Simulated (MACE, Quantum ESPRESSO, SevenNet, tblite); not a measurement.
# Bulk modulus two ways: Pmmn (COD entry) TiNCl, displaced supercell (72 atoms), QE, PBE

The cell holds 72 atoms (24 Ti, 24 N and 24 Cl). Recipe: Pmmn (COD entry) TiNCl (cell 3.258, 3.937, 7.803, 90, 90, 90), 4 x 3 x 1 conventional cells, biaxial (x, y) strain +4 %; every coordinate displaced by a Gaussian of 0.03 Å.

Calculated with Quantum ESPRESSO 7.5: PBE; plane waves, SSSP efficiency, 60/480 Ry; k-points Γ. The cell is scaled evenly by ±3 % in volume, with fractional positions held.

| volume (Å³/atom) | energy less the middle row's (meV/atom) | pressure (GPa) |
| --- | --- | --- |
| 17.501 | -16.567 | -3.463 |
| 18.042 | 0.000 | -6.445 |
| 18.584 | 25.957 | -9.033 |

Task: Find the bulk modulus at the middle volume from the pressures and from the energies, and check the printed pressure against the slope of the energy (1 meV/Å³ = 0.16022 GPa).

**Working.**

The step is h = 0.5413 Å³. From pressures: B = −V dP/dV = 18.042 × (-3.463 − (-9.033)) / (2 × 0.5413) = 92.8 GPa.

From energies: B = V d²E/dV² = 18.042 × (-16.567 + (25.957)) / 0.5413² = 578.2 meV/Å³ = 92.6 GPa.

Slope: P = −dE/dV = −(25.957 − (-16.567)) / (2 × 0.5413) = -39.3 meV/Å³ = -6.29 GPa, against -6.45 GPa printed.

The two moduli agree within 0 %.

A central difference over ±3 % overstates P by about B(1 + B′)(0.03)²/6, some 0.07 GPa for B′ = 4. A stress printed at a finite cutoff holds the number of plane waves fixed and tends to come out low, which is the sign found here.

Limits: three points, a static cell at zero temperature, the cell shape held; the modulus is that at -6.4 GPa, not at zero pressure. The cell is layered, and even scaling strains the stiff bonds in the layers as much as the soft gap between them, so this isn't its hydrostatic bulk modulus, which the soft gap would lower.

Measured cost of the runs behind these results (Quantum ESPRESSO's pw.x, SCF, PBE, TiNCl, 72 atoms, k-mesh 1×1×1): 3 runs, 23 to 25 min each, on 1 thread of Arm Neoverse V1, shared host.

[Hosts, paths, dates, database ids (printed as entryN), source tags and the programs' standing remarks are cut or masked in the printed files.]
